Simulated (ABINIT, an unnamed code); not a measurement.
# Do two plane-wave codes agree on TiO2 (Anatase)?, part 2 of 2

Wanted: a cross-check of GW on TiO2 (Anatase) between programs and kinds of potentials.

ABINIT 10.8.3 and the unnamed code; PBE and many-body steps on it, plane waves. Known limits of the many-body steps: not at the basis limit.

So far. Step 3 (Screening, 4×4×4 mesh, 106 bands, screening to 141.5 eV): Local fields lower ε∞ by 5 %. Step 4 (ABINIT, norm-conserving, Godby-Needs plasmon pole): The gap on the mesh goes from 2.19 eV to 3.71 eV, a correction of +1.53 eV.

### 5. The unnamed code, norm-conserving, Godby-Needs plasmon pole

This step: unnamed code; G0W0 on PBE, plane waves, norm-conserving pseudopotentials.

G0W0 replaces the xc potential by the self-energy, built once from these orbitals. Only a window of levels is corrected, while the sums run over the empty bands that the input names.

The input, input.yaml:

```yaml
crystal:
  lattice:
    - [-1.8921, 1.8921, 4.7573]
    - [1.8921, -1.8921, 4.7573]
    - [1.8921, 1.8921, -4.7573]
  atoms:
    - { symbol: Ti, position: [0.0, 0.0, 0.0] }
    - { symbol: Ti, position: [0.75, 0.25, 0.5] }
    - { symbol: O, position: [0.2081, 0.2081, 0.0] }
    - { symbol: O, position: [0.9581, 0.4581, 0.5] }
    - { symbol: O, position: [0.5419, 0.0419, 0.5] }
    - { symbol: O, position: [0.7919, 0.7919, 0.0] }
kpoints:
  mp_grid: { grid: [4, 4, 4] }
hamiltonian:
  xc: pbe
  pseudopotentials: { kind: nc, accuracy: standard }
scf:
  occupations: { method: fixed }
gw:
  n_empty_bands: 82
  ecut_chi: 141.5
  qp_bands: [v2, c2]
  qp_kpoints: [[0.5, 0.5, 0.0], [0.0, 0.0, 0.0], [-0.25, -0.25, 0.25]]
  screening: { model: godby_needs }
  pair_densities: pseudo
  plasmon_pole_fit_frequency: 31.169
basis:
  ecutwfc: 1034.03
```

The run is started by

```console
$ dft run input.yaml --threads 4 --pin off --max-ram 14745MiB --backend cpu --events-out ev --progress --plain --runs-dir out
```

Numbers of over 12 decimals in the logs are rounded to 6 here.

The log of the run:

```text
Warning: basis.ecutwfc = 1034.03 eV is below the records' recommended 1142.878222 eV, and the density's cutoff is lower with it unless basis.ecutrho_ratio is high enough to keep the records' density cutoff: compare with a run at a higher cutoff
Engine: dft, aarch64-unknown-linux-gnu
Pseudopotentials: kind: nc
Pseudopotential: Ti, nc, valence charge 12, recommended cutoff 1142.878222 eV (normal), Ti.nc.paw (PseudoDojo's, or run here from an input of PseudoDojo's; its table is named by hamiltonian.pseudopotentials.accuracy)
Pseudopotential: O, nc, valence charge 6, recommended cutoff 1142.878222 eV (normal), O.nc.paw (PseudoDojo's, or run here from an input of PseudoDojo's; its table is named by hamiltonian.pseudopotentials.accuracy)
Functional definition: PBE
  parameter kappa = 0.804
  parameter beta = 0.066725
  exchange = pbe_x(kappa = kappa, mu = beta*pi^2/3)
  correlation = pbe_c(beta = beta)
Crystal: 6 atoms, lattice volume = 68.125 Å³
Basis set: ecut = 1034.03 eV, 5117 PW (Γ)
Bands: 30, of which v1, the nominal top of the filled ones, is band 24 counted from 1 (23 counted from 0)
Symmetry: 16 space group operations
Space group: I41/amd (ITA 141), of the structure as read, at distance tolerance 4.1e-5 Å
k-points: 13 of 64
Non-local potential: Ti, projectors of the file, l = 0: 2, l = 1: 2, l = 2: 2
Non-local potential: O, projectors of the file, l = 0: 2, l = 1: 2, l = 2: 1
Initial density: superposition of atomic densities (chi_scale 0.1, normalization cell, long waves kept (reshape's long-wave potential 0.00 eV rms))
Initial wavefunctions: pseudopotential atomic-orbital guess
Functional: x = pbe(κ = 0.804, μ = 0.219515), c = pbe(β = 0.066725)
SCF iter   1: F=—  HF=-5040.814237 eV  |F-HF|=—  |Δ(HF+E_count)|=         —  Δρ=6.97e-2  dr2=3.25e0  ethr=3.10e-3  ⟨swp⟩=4.4  Hψ=1381  notcnv=0  defer=31
preconditioner: auto → none  [insulator: Δε(μ)=2.499 eV  Ē_g=9.896 eV  n_scr=14 (ndim 8)  ℏωp=25.4 eV  f_vac=0.000  ε∞_Penn≈7.6]
SCF iter   2: F=—  HF=-5040.343155 eV  |F-HF|=—  |Δ(HF+E_count)|=   4.71e-1  Δρ=6.54e-2  dr2=2.26e0  ethr=3.10e-3  ⟨swp⟩=2.0  Hψ=747  notcnv=0  defer=31
SCF iter   3: F=—  HF=-5040.122258 eV  |F-HF|=—  |Δ(HF+E_count)|=   2.21e-1  Δρ=3.23e-2  dr2=7.62e-1  ethr=3.10e-3  ⟨swp⟩=3.1  Hψ=698  notcnv=0  defer=45
SCF iter   4: F=—  HF=-5040.025560 eV  |F-HF|=—  |Δ(HF+E_count)|=   9.67e-2  Δρ=1.59e-2  dr2=1.80e-1  ethr=1.59e-3  ⟨swp⟩=1.8  Hψ=514  notcnv=0  defer=39
SCF iter   5: F=—  HF=-5040.003407 eV  |F-HF|=—  |Δ(HF+E_count)|=   2.22e-2  Δρ=2.87e-3  dr2=5.17e-3  ethr=3.75e-4  ⟨swp⟩=2.0  Hψ=541  notcnv=0  defer=48
SCF iter   6: F=—  HF=-5040.004603 eV  |F-HF|=—  |Δ(HF+E_count)|=   1.20e-3  Δρ=6.95e-4  dr2=2.41e-4  ethr=1.08e-5  ⟨swp⟩=2.5  Hψ=721  notcnv=0  defer=52
SCF iter   7: F=—  HF=-5040.004578 eV  |F-HF|=—  |Δ(HF+E_count)|=   2.58e-5  Δρ=2.87e-4  dr2=5.12e-5  ethr=5.02e-7  ⟨swp⟩=2.4  Hψ=712  notcnv=0  defer=49
SCF iter   8: F=—  HF=-5040.004570 eV  |F-HF|=—  |Δ(HF+E_count)|=   7.04e-6  Δρ=1.82e-4  dr2=2.14e-5  ethr=1.07e-7  ⟨swp⟩=1.1  Hψ=385  notcnv=0  defer=23
SCF iter   9: F=—  HF=-5040.004566 eV  |F-HF|=—  |Δ(HF+E_count)|=   4.33e-6  Δρ=4.85e-5  dr2=1.57e-6  ethr=4.46e-8  ⟨swp⟩=2.2  Hψ=502  notcnv=0  defer=23
SCF iter  10: F=-5040.004566 eV  HF=-5040.004566 eV  |F-HF|=6.15e-10  |Δ(HF+E_count)|=   1.57e-7  Δρ=1.85e-6  dr2=1.23e-9  ethr=2.08e-10  ⟨swp⟩=9.1  Hψ=1782  notcnv=0
SCF 1 converged in 10 iterations: F = -5040.004566 eV  dr2 = 1.23e-9
NSCF: frozen V_eff on 13 k-points
G₀W₀ screening: q 1/13
[... further progress lines ...]
NSCF: frozen V_eff on 1 k-points
NSCF: frozen V_eff on 1 k-points
SCF converged after 10 iterations
Free energy (F): -5040.004566 eV
Harris-Foulkes:  -5040.004566 eV  (|F-HF|=6.15e-10)
Internal energy: -5040.004566 eV  (E = F + TS)
E sigma→0 (E₀):  -5040.004566 eV
Fermi energy:    7.298958 eV
--- Per-component energies (eV) ---
  E_band       = -454.696962
  E_kinetic    = 2453.231177
  E_local      = -4383.399341  (includes V_loc(G=0)·N_el)
  E_nonlocal   = -229.797525
  E_hartree    = 1372.194618
  E_xc         = -930.037943
  E_vxc        = -1039.121300  (∫ρ·V_xc dr)
  E_ewald      = -3322.195552
  E_smearing   = -0.000000  (= −TS)
  E_closure    = -0.000000  (closes the sum)
  Σ components = -5040.004566   (vs F -5040.004566, Δ=0.00e0)
--- Band table (eV; the first three rows and the last of 13) ---
  k-point 0: bands = [... 20 lower, 6.5688, 6.5688, 6.8702, 6.8702, 9.4847, 10.2305, 11.3616, 11.3616, ... 2 higher]
  k-point 1: bands = [... 20 lower, 5.5015, 6.3822, 6.7324, 7.0930, 10.3586, 10.5061, 10.8840, 11.1118, ... 2 higher]
  k-point 2: bands = [... 20 lower, 5.2799, 5.2799, 7.2990, 7.2990, 10.7254, 10.7254, 11.1936, 11.1936, ... 2 higher]
  k-point 12: bands = [... 20 lower, 6.0734, 6.0734, 7.2104, 7.2104, 9.8446, 9.8446, 11.1542, 11.1542, ... 2 higher]
--- G₀W₀: ω_p = 31.1690 eV, 64 q-points, 82 empty bands' worth ---
  eigenvalues of the whole cell's RPA ε∞ on this k-mesh (on a slab, of 1 + 4πα/V) = 5.9561, 6.6980, 6.6980; static W/v taken at q = 0 is 0.153385
  GN-PPA: 1663702/4344675 pairs with Re ω̃² < 0 across q-mesh
    ik  band        ε_KS         Σx   Σc(E_QP)       V_xc       Z   E_QP_lin       E_QP  E_QP is
     0    23      6.8702   -24.5845     5.1089   -19.5495  0.7604     6.9441     6.9441  root
     0    24      6.8702   -24.5845     5.1089   -19.5495  0.7604     6.9441     6.9441  root
     0    25      9.4847   -11.8096    -5.8378   -19.3414  0.7851    11.1961    11.1786  root
     0    26     10.2305   -12.0932    -6.5142   -20.5070  0.7759    12.1461    12.1302  root
     2    23      7.2990   -24.9616     5.0331   -20.0812  0.7621     7.4515     7.4517  root
     2    24      7.2990   -24.9616     5.0331   -20.0812  0.7621     7.4515     7.4517  root
     2    25     10.7254   -12.4613    -6.5939   -21.0078  0.7737    12.7049    12.6780  root
     2    26     10.7254   -12.4613    -6.5939   -21.0078  0.7737    12.7049    12.6780  root
     8    23      7.0989   -25.1089     4.9670   -20.2795  0.7644     7.2364     7.2366  root
     8    24      7.0989   -25.1089     4.9670   -20.2795  0.7644     7.2364     7.2366  root
     8    25      9.5877   -11.8382    -5.9304   -19.4896  0.7839    11.3265    11.3087  root
     8    26     10.1145   -12.0377    -6.4116   -20.3110  0.7775    11.9975    11.9761  root
```

Run time: 41 s. Hardware: 4 threads of Arm Neoverse V1, shared host; peak memory 0.71 GiB.

In the SCF lines HF is the Harris–Foulkes energy and dr2 the Hartree energy of the density residual, in eV; the loop may stop once dr2 is under the threshold and the program's other checks hold. Hψ counts applications of the Hamiltonian.

Numbers from this step:

| Item | Value |
| --- | --- |
| G0W0 gap on the points computed | 3.727 eV |
| starting gap on the mesh | 2.186 eV |
| Z at the valence top | 0.7621 |
| Z at the conduction bottom | 0.7851 |
| k of the valence top | 0, 0, -0.5 |
| k of the conduction bottom | 0, 0, 0 |
| gap by the linearised equation | 3.745 eV |

Against G0W0 in ABINIT (4×4×4 mesh, 106 bands, screening to 141.5 eV, Godby-Needs plasmon pole), the gap moves by +0.013 eV.

### 6. The unnamed code, PAW, contour deformation

This step: G0W0 on PBE, plane waves, PAW.

Changes to input.yaml since step 5:

```diff
@@ -16,3 +16,2 @@
   xc: pbe
-  pseudopotentials: { kind: nc, accuracy: standard }
 scf:
@@ -24,6 +23,2 @@
   qp_kpoints: [[0.5, 0.5, 0.0], [0.0, 0.0, 0.0], [-0.25, -0.25, 0.25]]
-  screening: { model: godby_needs }
-  pair_densities: pseudo
-  plasmon_pole_fit_frequency: 31.169
-basis:
-  ecutwfc: 1034.03
+  screening: { model: contour_deformation }
```

The log of the run:

```text
[...]
Crystal: 6 atoms, lattice volume = 68.125 Å³
Basis set: ecut = 420 eV, 1315 PW (Γ)
Bands: 30, of which v1, the nominal top of the filled ones, is band 24 counted from 1 (23 counted from 0)
Symmetry: 16 space group operations
[...]
k-points: 13 of 64
[...]
SCF iter   1: F=—  HF=-7277.463849 eV  |F-HF|=—  |Δ(HF+E_count)|=         —  Δρ=3.53e-3  dr2=3.56e-3  ethr=1.77e-3  ⟨swp⟩=3.6  Hψ=1446  notcnv=0  defer=29
[...]
SCF iter   6: F=-7277.465466 eV  HF=-7277.465466 eV  |F-HF|=1.46e-8  |Δ(HF+E_count)|=   1.97e-6  Δρ=6.54e-6  dr2=9.64e-9  ethr=2.08e-10  ⟨swp⟩=7.3  Hψ=1592  notcnv=0
SCF 1 converged in 6 iterations: F = -7277.465466 eV  dr2 = 9.64e-9
[...]
NSCF: frozen V_eff on 13 k-points
G₀W₀ screening: q 1/13
[... further progress lines ...]
[...]
SCF converged after 6 iterations
Free energy (F): -7277.465466 eV
[...]
Internal energy: -7277.465466 eV  (E = F + TS)
E sigma→0 (E₀):  -7277.465466 eV
Fermi energy:    7.291442 eV
[...]
--- Band table (eV; the first three rows and the last of 13) ---
  k-point 0: bands = [... 20 lower, 6.5775, 6.5775, 6.8616, 6.8616, 9.4554, 10.1960, 11.3374, 11.3374, ... 2 higher]
  k-point 1: bands = [... 20 lower, 5.4967, 6.3724, 6.7352, 7.0836, 10.3239, 10.4748, 10.8539, 11.0803, ... 2 higher]
  k-point 2: bands = [... 20 lower, 5.2728, 5.2728, 7.2914, 7.2914, 10.6926, 10.6926, 11.1662, 11.1662, ... 2 higher]
  k-point 12: bands = [... 20 lower, 6.0745, 6.0745, 7.2109, 7.2109, 9.8127, 9.8127, 11.1172, 11.1172, ... 2 higher]
--- G₀W₀: contour deformation, 6 samples at zero and on the imaginary axis and 1 off it, 64 q-points, 82 empty bands' worth ---
[...]
0    23      6.8616   -25.3660     5.0678   -20.3241  0.7002     6.8874     6.8874  root
     0    24      6.8616   -25.3660     5.0678   -20.3241  0.7002     6.8874     6.8874  root
     0    25      9.4554   -12.9978    -6.2013   -20.7922  0.7287    11.1073    11.0486  root
     0    26     10.1960   -13.4325    -7.0120   -22.1405  0.7085    11.9756    11.8919  root
     2    23      7.2914   -25.8209     4.9674   -20.9374  0.7077     7.3753     7.3755  root
     2    24      7.2914   -25.8209     4.9674   -20.9374  0.7077     7.3753     7.3755  root
     2    25     10.6926   -13.8777    -7.1299   -22.7153  0.7015    12.4921    12.4003  root
     2    26     10.6926   -13.8777    -7.1299   -22.7153  0.7015    12.4921    12.4003  root
     8    23      7.0979   -26.0000     4.8934   -21.1805  0.7106     7.1718     7.1719  root
     8    24      7.0979   -26.0000     4.8934   -21.1805  0.7106     7.1718     7.1719  root
     8    25      9.5576   -13.0456    -6.3099   -20.9638  0.7262    11.2279    11.1659  root
     8    26     10.0808   -13.3517    -6.8806   -21.9138  0.7120    11.8415    11.7623  root
```

Run time: 25 s. Hardware: 4 threads; peak memory 0.47 GiB; 87 s of CPU time.

This step gave:

| Quantity | Value |
| --- | --- |
| G0W0 gap on the points computed | 3.673 eV |
| starting gap on the mesh | 2.164 eV |
| Z at the valence top | 0.7077 |
| Z at the conduction bottom | 0.7287 |
| k of the valence top | 0, 0, -0.5 |
| k of the conduction bottom | 0, 0, 0 |
| gap by the linearised equation | 3.732 eV |

Against G0W0 in ABINIT (4×4×4 mesh, 106 bands, screening to 141.5 eV, Godby-Needs plasmon pole), the gap moves by −0.041 eV.

### 7. The runs together

Times are wall times on the hardware named with each run, good to a factor of about two. A run's time includes the screening step that it read.

```tsv
run	mesh	bands	screening cutoff (eV)	DFT gap (eV)	gap on the mesh (eV)	direct (eV)	ε∞ used	time
ABINIT, norm-conserving, Godby-Needs plasmon pole	4×4×4	106	141.5	2.189	3.714	4.057	6.67	-
unnamed code, norm-conserving, Godby-Needs plasmon pole	4×4×4	106	141.5	2.186	3.727	-	6.45	41 s
unnamed code, PAW, contour deformation	4×4×4	106	141.5	2.164	3.673	-	6.53	25 s
```

### 8. Results

| Item | Value |
| --- | --- |
| ABINIT, norm-conserving, Godby-Needs plasmon pole | 3.714 eV |
| unnamed code, norm-conserving, Godby-Needs plasmon pole | 3.727 eV |
| unnamed code, PAW, contour deformation | 3.673 eV |
| known limits | not at the basis limit |

**Reading.** The unnamed code, norm-conserving, Godby-Needs plasmon pole lies +0.013 eV from ABINIT, norm-conserving, Godby-Needs plasmon pole; the starts differ by −0.003 eV and the shifts by +0.016 eV. The unnamed code solves the quasiparticle equation for its root while ABINIT linearises it; linearised, the unnamed code gives 3.745 eV, +0.031 eV from ABINIT. The unnamed code, PAW, contour deformation lies −0.041 eV from ABINIT, norm-conserving, Godby-Needs plasmon pole; the starts differ by −0.025 eV and the shifts by −0.016 eV. The unnamed code solves the quasiparticle equation for its root while ABINIT linearises it; linearised, the unnamed code gives 3.732 eV, +0.018 eV from ABINIT. Rows with PAW differ in potentials and in the treatment of core-valence exchange; only pairs with norm-conserving files and the same frequency model test the programs themselves. The unnamed code builds its density on the GW mesh itself and its time holds the whole chain; ABINIT read a density from a denser mesh. Bands and cutoff are finite, so the gap is not at the basis limit. The miss can reach some tenths of an eV and take either sign; the mesh is an error of its own. In the G0W0 runs levels were corrected at 3 k points alone, so a gap called «on the mesh» is the least over those, and an edge elsewhere would be missed.

[Paths, hosts, dates, memory and timing lines, banners, echoed tables and standing remarks are left out of the program output.]

[Logs are printed without paths, hosts, clocks, repeated set-up lines and the standing remarks that a program may print on its own settings, such as how far it seeks lower states.]

[Runs of the session that timed out or met a known fault of the program may be left out.]

[Hosts, paths, dates, database ids (printed as entryN), source tags and the programs' standing remarks are cut or masked in the printed files.]

[G0W0 gaps are taken among the corrected bands and points alone; a level outside them can change the order at an edge.]

[Where the unnamed code stands beside ABINIT at settings called matched, ABINIT's density can come from a denser mesh and the files from another edition; pairs whose starting gaps differed by over 0.03 eV were left out, so agreement reads better than it is.]
